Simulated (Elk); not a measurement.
**Bands of CrSe2 in the lowest magnetic state tried**

How do the spin channels of CrSe2 fill?

Calculated with Elk 11.2.3 (patched build); PBEsol with U = 4.40 eV, J = 0.90 eV on Cr d; all-electron APW+lo, Dirac cores, scalar-relativistic bands.

## Step 1: The structure

Symmetry: P-3m1, No. 164, trigonal system. Conventional cell: a = 3.528 Å, b = 3.528 Å, c = 5.773 Å, α = 90.00°, β = 90.00°, γ = 120.00°. Cr has 6 Se at 2.49 Å nearest. Se has 3 Cr at 2.49 Å nearest. Farther neighbours and most contacts between anions are not listed.

The cell comes from a database of computed structures and need not be the stable phase.

## Step 2: Ground-state run

Bands and densities of states are read from a converged potential, so the magnetic state comes first.

This is the lowest of the starts that converged (ferro +).

Moments are seeded by fields in the spheres (the last three columns under atoms), set against the wanted direction and reduced each loop.

elk.in reads:

```
tasks
  0
  33
  73

xctype
  22

rgkmax
  7.0

nempty
  12

swidth
  0.003

reducebf
  0.6

epsengy
  1e-05

maxscl
  100

lmaxi
  2

spinpol
  .true.

sppath
  './'

avec
  6.66707811846 0.00000000000 0.00000000000
  -3.33353905923 5.77385901953 0.00000000000
  0.00000000000 0.00000000000 10.90943968080

atoms
  2
  'Cr.in'
  1
  0.0000000000 0.0000000000 0.0000000000   0.000000 0.000000 -0.300000
  'Se.in'
  2
  0.6666666700 0.3333333300 0.7528510100   0.000000 0.000000 0.000000
  0.3333333300 0.6666666700 0.2471489900   0.000000 0.000000 0.000000

ngridk
  6 6 6

dft+u
  1 1
  1 2 0.161697 0.033074

plot3d
  0 0 0
  1 0 0
  0 1 0
  0 0 1
  18 18 29
```

Run with:

```sh
OMP_NUM_THREADS=2 elk
```

Numbers of over 12 decimals in the logs are rounded to 6 here.

Log:

```text
Warning(gndstate): forces or DFT+U at lmaxo under 8 : 6
  [figures from our tests cut]: type lmaxo 8 and lmaxapw 10

--- INFO.OUT ---
┌─────────────────────────┐
│ Elk code version 11.2.3 │
└─────────────────────────┘

All units are atomic (Hartree, Bohr, etc.)

┌─────────────────────────────────────────────────┐
│ Ground-state run starting from atomic densities │
└─────────────────────────────────────────────────┘

Lattice vectors :
   6.667078118       0.000000000       0.000000000
  -3.333539059       5.773859020       0.000000000
   0.000000000       0.000000000       10.90943968

Species : 1 (Cr)
 parameters loaded from : Cr.in
 name : chromium
 nuclear charge    :   -24.00000000
 electronic charge :    24.00000000
 atomic mass :    94783.09202
 muffin-tin radius :    2.324810923
 number of radial points in muffin-tin :    993
 inner part over the whole radius :   0.9951229075E-02
 number on inner part of muffin-tin    :    699
 approximate nuclear radius :   0.6987106690E-04
 number of mesh points to nuclear radius :    329
 atomic positions (lattice), magnetic fields (Cartesian) :
  1 :   0.00000000  0.00000000  0.00000000    0.00000000  0.00000000 -0.30000000

Species : 2 (Se)
 parameters loaded from : Se.in
 name : selenium
 nuclear charge    :   -34.00000000
 electronic charge :    34.00000000
 atomic mass :    143935.2749
 muffin-tin radius :    2.324810923
 number of radial points in muffin-tin :    993
 inner part over the whole radius :   0.9911049340E-02
 number on inner part of muffin-tin    :    702
 approximate nuclear radius :   0.7785908700E-04
 number of mesh points to nuclear radius :    343
 atomic positions (lattice), magnetic fields (Cartesian) :
  1 :  -0.33333333  0.33333333 -0.24714899    0.00000000  0.00000000  0.00000000
  2 :   0.33333333 -0.33333333  0.24714899    0.00000000  0.00000000  0.00000000

Total number of atoms per unit cell :    3
Total muffin-tin volume :    157.8965993
 ratio of muffin-tin to unit cell volume :   0.3759833488

Spin treatment :
 spin-polarised
 global magnetic field (Cartesian) :    0.000000000       0.000000000       0.000000000
 collinear magnetisation in z-direction

Number of Bravais lattice symmetries :   24
Number of crystal symmetries         :   12
Crystal has inversion symmetry
Real symmetric eigensolver will be used

k-point grid :      6     6     6
k-point offset :    0.000000000       0.000000000       0.000000000
k-point set is reduced with full crystal symmetry group
Total number of k-points :       34

Muffin-tin radius times maximum |G+k| :    7.000000000
 using average radius
Maximum |G+k| for APW functions       :    3.010997553
Maximum (1/2)|G+k|²                   :    4.533053132
Maximum |G| for potential and density :    12.00000000
Constant for pseudocharge density :    7
 order of it for each species :   14  14
 order of it for pair densities of each species (exact exchange by exxq0 0: 14) :   10  10
Radial integration step length :    1

G-vector grid sizes :     27    27    42
Number of G-vectors :    12287

Maximum angular momentum used for
 APW functions            :    8
 outer part of muffin-tin :    6
 inner part of muffin-tin :    2

Number of empty states         :     36
Total number of valence states :    120
Total number of core states    :     46

Third-order local-orbitals added for an l without core states : T
Total number of local-orbitals :     63

Exchange-correlation functional :     22     0     0
 PBEsol, Phys. Rev. Lett. 100, 136406 (2008)
 gradient requirement :    1
 generalised gradient approximation (GGA)

DFT+U calculation
 fully localised limit (FLL)
 see Phys. Rev. B 52, R5467 (1995)
 species : 1 (Cr), l = 2, U =   0.16169700, J =   0.03307400

Smearing type :    3
 Fermi-Dirac
Smearing width :   0.3000000000E-02
Effective electronic temperature (K) :    947.3250744

Mixing type :    3
 Broyden mixing, J. Phys. A: Math. Gen. 17, L317 (1984)

Kohn-Sham potential initialised from atomic data

┌──────────────────────────────┐
│ Self-consistent loop started │
└──────────────────────────────┘

┌─────────────────┐
│ Loop number : 1 │
└─────────────────┘

Energies :
 Fermi                       :     0.145674
 sum of occupied eigenvalues :     -3432.3287235075
 electron kinetic            :      6027.4606593105
 core electron kinetic       :      5517.3939532197
 Coulomb                     :     -11714.801231867
 Coulomb potential           :     -9174.7602755216
 nuclear-nuclear             :     -749.65308635128
 electron-nuclear            :     -12771.893746230
 Hartree                     :      1806.7456007141
 Madelung                    :     -7127.4210941065
 xc potential                :     -284.95627633701
 xc effective B-field        :    -0.63667943633873E-01
 external B-field            :      0.000000
 exchange                    :     -214.68284553613
 correlation                 :     -5.040416
 DFT+U                       :     0.72119835369002E-01
 electron entropic           :    -0.30441522409635E-02
 total energy                :     -5906.9947584184
 (external B-field energy excluded from total)

Density of states at Fermi energy :    110.3281011
 (states/Hartree/unit cell)

Estimated indirect band gap :   0.7951672117E-03
 from k-point 30 to k-point 33
Estimated direct band gap   :   0.3317978291E-02
 at k-point 26

Charges :
 core                        :    46.00000000
 valence                     :    46.00000000
 interstitial                :    5.339613036
 muffin-tins (core leakage)
  species : 1 (Cr)
   atom 1                    :    21.26079017     ( -0.2216336217E-06)
  species : 2 (Se)
   atom 1                    :    32.69979840     (  0.9756461419E-04)
   atom 2                    :    32.69979840     (  0.9756461419E-04)
 total in muffin-tins        :    86.66038696
 total calculated charge     :    91.99912683
 total charge                :    92.00000000
 error                       :   0.8731661162E-03

Moments :
 interstitial                :   0.2210126405
 muffin-tins
  species : 1 (Cr)
   atom 1                    :    1.707981734
  species : 2 (Se)
   atom 1                    :  -0.2457057577E-01
   atom 2                    :  -0.2457057577E-01
 total in muffin-tins        :    1.658840582
 total moment                :    1.879853223

[... earlier loops left out ...]

┌──────────────────┐
│ Loop number : 37 │
└──────────────────┘

Energies :
 Fermi                       :     0.179110
 sum of occupied eigenvalues :     -3424.0691934373
 electron kinetic            :      6034.4658231430
 core electron kinetic       :      5517.2516481563
 Coulomb                     :     -11721.095023652
 Coulomb potential           :     -9169.3241751318
 nuclear-nuclear             :     -749.65308635128
 electron-nuclear            :     -12790.121220223
 Hartree                     :      1818.6792829229
 Madelung                    :     -7136.4329360857
 xc potential                :     -289.03555656081
 xc effective B-field        :    -0.175284
 external B-field            :      0.000000
 exchange                    :     -215.47476240036
 correlation                 :     -5.042121
 DFT+U                       :     0.180056
 electron entropic           :    -0.12138460114992E-02
 total energy                :     -5906.9672413989
 (external B-field energy excluded from total)

Density of states at Fermi energy :    41.29871992
 (states/Hartree/unit cell)

Estimated indirect band gap :   0.1657110950E-02
 from k-point 32 to k-point 22
Estimated direct band gap   :   0.5499018705E-02
 at k-point 22

Charges :
 core                        :    46.00000000
 valence                     :    46.00000000
 interstitial                :    4.908559554
 muffin-tins (core leakage)
  species : 1 (Cr)
   atom 1                    :    22.55143543     ( -0.2216366788E-06)
  species : 2 (Se)
   atom 1                    :    32.27000251     (  0.9630722301E-04)
   atom 2                    :    32.27000251     (  0.9630722301E-04)
 total in muffin-tins        :    87.09144045
 total calculated charge     :    91.99910211
 total charge                :    92.00000000
 error                       :   0.8978900504E-03

Moments :
 interstitial                :   0.1190167799
 muffin-tins
  species : 1 (Cr)
   atom 1                    :    2.873867185
  species : 2 (Se)
   atom 1                    :  -0.1582386046
   atom 2                    :  -0.1582386046
 total in muffin-tins        :    2.557389975
 total moment                :    2.676406755

┌──────────────────────────────┐
│ Self-consistent loop stopped │
└──────────────────────────────┘

Warning : forces or DFT+U at lmaxo under 8 : 6

Wrote STATE.OUT
```

The job ended after 5 min (2 threads of Arm Neoverse V2, shared host; peak memory 0.2 GiB).

Spin moment in the muffin-tin sphere by atom:

| atom | spin moment in the muffin-tin sphere (μB) |
| --- | --- |
| Cr1 | 2.87 |
| Se2 | -0.16 |
| Se3 | -0.16 |

Read from the output:

```yaml
density_of_states_at_the_fermi_level: 1.518 states/eV/cell
moment_between_the_spheres: 0.1190 μB
magnetization: 2.676 μB
final_state: ferromagnetic
```

## Step 3: Levels along a path and on the mesh

The potential is kept. Point names follow a standard table for this cell's lattice and can differ from other conventions. The density of states is interpolated from the levels on the mesh (so its value at the Fermi level can differ from the smeared one of the ground-state run), and the bands are solved anew along a path of special points.

Changes to elk.in since step 2:

```diff
@@ -1,5 +1,5 @@
 tasks
-  0
-  33
-  73
+  10
+  20
+  15
 
@@ -44,3 +44,3 @@
   1
-  0.0000000000 0.0000000000 0.0000000000   0.000000 0.000000 -0.300000
+  0.0000000000 0.0000000000 0.0000000000   0.000000 0.000000 -0.000300
   'Se.in'
@@ -57,7 +57,14 @@
 
-plot3d
-  0 0 0
-  1 0 0
-  0 1 0
-  0 0 1
-  18 18 29
+wplot
+  300 60 1
+  -0.35000 0.25000
+
+plot1d
+  7 84
+  0.00000000 0.00000000 0.00000000
+  0.50000000 0.00000000 0.00000000
+  0.33333333 0.33333333 0.00000000
+  0.00000000 0.00000000 0.00000000
+  0.00000000 0.00000000 0.50000000
+  0.50000000 0.00000000 0.50000000
+  0.33333333 0.33333333 0.50000000
```

Run with:

```sh
OMP_NUM_THREADS=2 elk
```

Log:

```text
┌─────────────────────────────────┐
│ Elk code version 11.2.3 started │
└─────────────────────────────────┘

Info(readinput): the functional depends on the density's gradient
 muffin-tin radial points multiplied by    2.00000
 (not where nrmtscf is given)

┌───────────────────┐
│ Current task : 10 │
└───────────────────┘
Info(checkmt): changed muffin-tin radius of species 1 (Cr) from   2.4000 to   2.3248
Info(checkmt): changed muffin-tin radius of species 2 (Se) from   2.4000 to   2.3248

Info(writedos):
 Total density of states written to TDOS.OUT

 Partial density of states written to PDOS_Sss_Aaaaa.OUT
 for all species and atoms

 Spin-quantisation axis :    0.000000000       0.000000000       1.000000000

 Eigenvalues of a random matrix symmetrised with the site
 symmetries in the Yₗₘ basis written to ELMIREP.OUT for all
 species and atoms. Degenerate eigenvalues correspond to
 irreducible representations of each site symmetry group

 Interstitial density of states written to IDOS.OUT

 Fermi energy is at zero in plots

 DOS units are states/Hartree/unit cell

┌───────────────────┐
│ Current task : 20 │
└───────────────────┘

Info(bandstr):
 Band structure plot written to BAND.OUT

 Fermi energy is at zero in plot

 Vertex location lines written to BANDLINES.OUT

┌───────────────────┐
│ Current task : 15 │
└───────────────────┘

Info(writelsj):
 muffin-tin L, S and J expectation values written to LSJ.OUT

┌──────────────────┐
│ Elk code stopped │
└──────────────────┘
```

Elapsed: 42 s, on 2 threads; peak memory 0.21 GiB; 77 s of CPU time.

The electronic bands at the labelled points (eV, zero at the Fermi level; # counts the bands kept):

| point | #6 | #7 | #8 | #9 | #16 | #17 | #18 | #19 |
| --- | --- | --- | --- | --- | --- | --- | --- | --- |
| Γ | -1.51 | 1.06 | 1.06 | 1.20 | -1.45 | 0.94 | 0.94 | 1.05 |
| 0.47 of the way | -1.75 | -0.73 | 0.30 | 0.31 | -1.92 | -1.46 | -0.18 | 0.27 |
| M | -1.40 | -1.32 | -1.13 | -0.96 | -2.25 | -1.70 | -1.33 | -1.15 |
| halfway | -2.16 | -1.55 | -1.06 | -0.46 | -2.31 | -2.20 | -1.64 | -1.56 |
| K | -1.96 | -1.83 | -0.65 | -0.65 | -3.30 | -1.91 | -1.84 | -1.84 |
| 0.53 of the way | -1.83 | -0.84 | -0.66 | 0.78 | -2.37 | -1.70 | -0.79 | 0.15 |
| Γ | -1.51 | 1.06 | 1.06 | 1.20 | -1.45 | 0.94 | 0.94 | 1.05 |
| halfway | -1.51 | 0.24 | 0.95 | 0.95 | -1.41 | -0.22 | 0.82 | 0.82 |
| A | -1.52 | -0.65 | 0.84 | 0.84 | -1.38 | -1.38 | 0.71 | 0.71 |
| 0.47 of the way | -1.61 | -0.59 | 0.16 | 0.45 | -1.45 | -1.43 | -0.67 | -0.20 |
| L | -1.38 | -1.23 | -0.76 | -0.58 | -1.62 | -1.61 | -0.76 | -0.60 |
| halfway | -1.46 | -1.38 | -1.01 | -0.89 | -2.28 | -2.11 | -1.13 | -0.81 |
| H | -1.56 | -1.55 | -1.17 | -1.17 | -3.50 | -2.72 | -1.04 | -1.04 |

The density of states has structure finer than the step of the table below, so its rows give means over 0.5 eV, whole bins alone (the curve runs from -9.52 to 6.75 eV). Peaks (eV: height): up -3.16: 2.55, -2.45: 2.86, -2.12: 3.18, -1.58: 3.17; down -1.63: 2.23, -1.03: 2.03, 3.76: 3.89, 4.63: 3.89; Cr1 d up -2.12: 1.34, -1.58: 1.90, 2.50: 1.18, 3.16: 1.29; Cr1 d down -1.47: 0.441, 3.05: 1.25, 3.76: 2.68, 4.63: 2.88; Se2 p up -2.45: 0.431, -2.12: 0.493, -0.71: 0.362, 3.21: 0.411.

The density of states by energy, zero at the Fermi level; means over each step; values in states/eV/cell:

| energy (eV) | up | down | Cr1 d up | Cr1 d down | Se2 p up | Se2 p down |
| --- | --- | --- | --- | --- | --- | --- |
| -6.0 | 0 | 0 | 0 | 0 | 0 | 0 |
| -5.5 | 0.00851 | 0 | 0.00136 | 0 | 0.00141 | 0 |
| -5.0 | 0.603 | 0.00395 | 0.109 | 1.3e-4 | 0.0986 | 8.3e-4 |
| -4.5 | 1.27 | 0.501 | 0.264 | 0.0163 | 0.205 | 0.107 |
| -4.0 | 1.28 | 1.60 | 0.258 | 0.0562 | 0.219 | 0.350 |
| -3.5 | 1.17 | 1.06 | 0.414 | 0.0490 | 0.160 | 0.238 |
| -3.0 | 1.49 | 0.593 | 0.713 | 0.0409 | 0.166 | 0.135 |
| -2.5 | 1.81 | 1.05 | 0.828 | 0.0791 | 0.255 | 0.252 |
| -2.0 | 2.69 | 1.56 | 1.25 | 0.188 | 0.381 | 0.383 |
| -1.5 | 2.38 | 1.96 | 1.43 | 0.361 | 0.234 | 0.488 |
| -1.0 | 1.88 | 1.84 | 0.809 | 0.215 | 0.300 | 0.500 |
| -0.5 | 1.59 | 1.00 | 0.503 | 0.0807 | 0.320 | 0.291 |
| 0.0 | 0.945 | 0.541 | 0.251 | 0.0342 | 0.218 | 0.168 |
| 0.5 | 0.698 | 0.269 | 0.111 | 0.0104 | 0.199 | 0.0901 |
| 1.0 | 0.183 | 0.0237 | 0.0119 | 3.3e-4 | 0.0608 | 0.00849 |
| 1.5 | 7.3e-6 | 0 | 0 | 0 | 6.9e-7 | 0 |
| 2.0 | 0.0740 | 0 | 0.0445 | 0 | 0.00556 | 0 |
| 2.5 | 1.62 | 0.204 | 0.895 | 0.121 | 0.166 | 0.00350 |
| 3.0 | 1.82 | 1.41 | 0.928 | 0.914 | 0.267 | 0.0264 |
| 3.5 | 0.483 | 2.09 | 0.229 | 1.46 | 0.0869 | 0.0717 |
| 4.0 | 0 | 2.52 | 0 | 1.75 | 0 | 0.110 |
| 4.5 | 0 | 3.09 | 0 | 2.25 | 0 | 0.189 |
| 5.0 | 0 | 0.686 | 0 | 0.514 | 0 | 0.0430 |
| 5.5 | 0.00682 | 1.8e-5 | 1.0e-4 | 0 | 1.0e-4 | 0 |
| 6.0 | 0.189 | 0.0234 | 0.00477 | 9.1e-4 | 0.00486 | 3.5e-4 |

## Step 4: What came out

```json
{
  "state": "ferromagnetic",
  "largest moment": "2.87 μB"
}
```

Right at the Fermi level (the table gives means over its steps) the density of states is 0.90 states/eV a cell for spin up and 0.52 for spin down. Within the window shown, the centres of the Cr1 d states of the two spins lie 4.1 eV apart, a rough measure of the splitting of the spins, to which the U adds. The state is the lowest of the starts that converged; no opposed start was among them. These are Kohn–Sham levels without spin–orbit coupling. The net moment is no whole number, as in a metal, where a U can create or inflate moments that the crystal lacks. With a GGA and lmaxo under 10 this build's totals carry angular errors that reach some ten meV an atom in oxides, so smaller differences are in doubt.

[Logs and program files are shortened in this print: banners, set-up blocks, solver, clock and traceback lines can be left out without a mark of their own.]

[Logs are printed without paths, hosts, clocks, repeated set-up lines and the standing remarks that a program may print on its own settings, such as how far it seeks lower states.]

[Hosts, paths, dates, database ids (printed as entryN), source tags and the programs' standing remarks are cut or masked in the printed files.]

[Where a cell is said to come from a database of computed structures, the database is the Materials Project.]
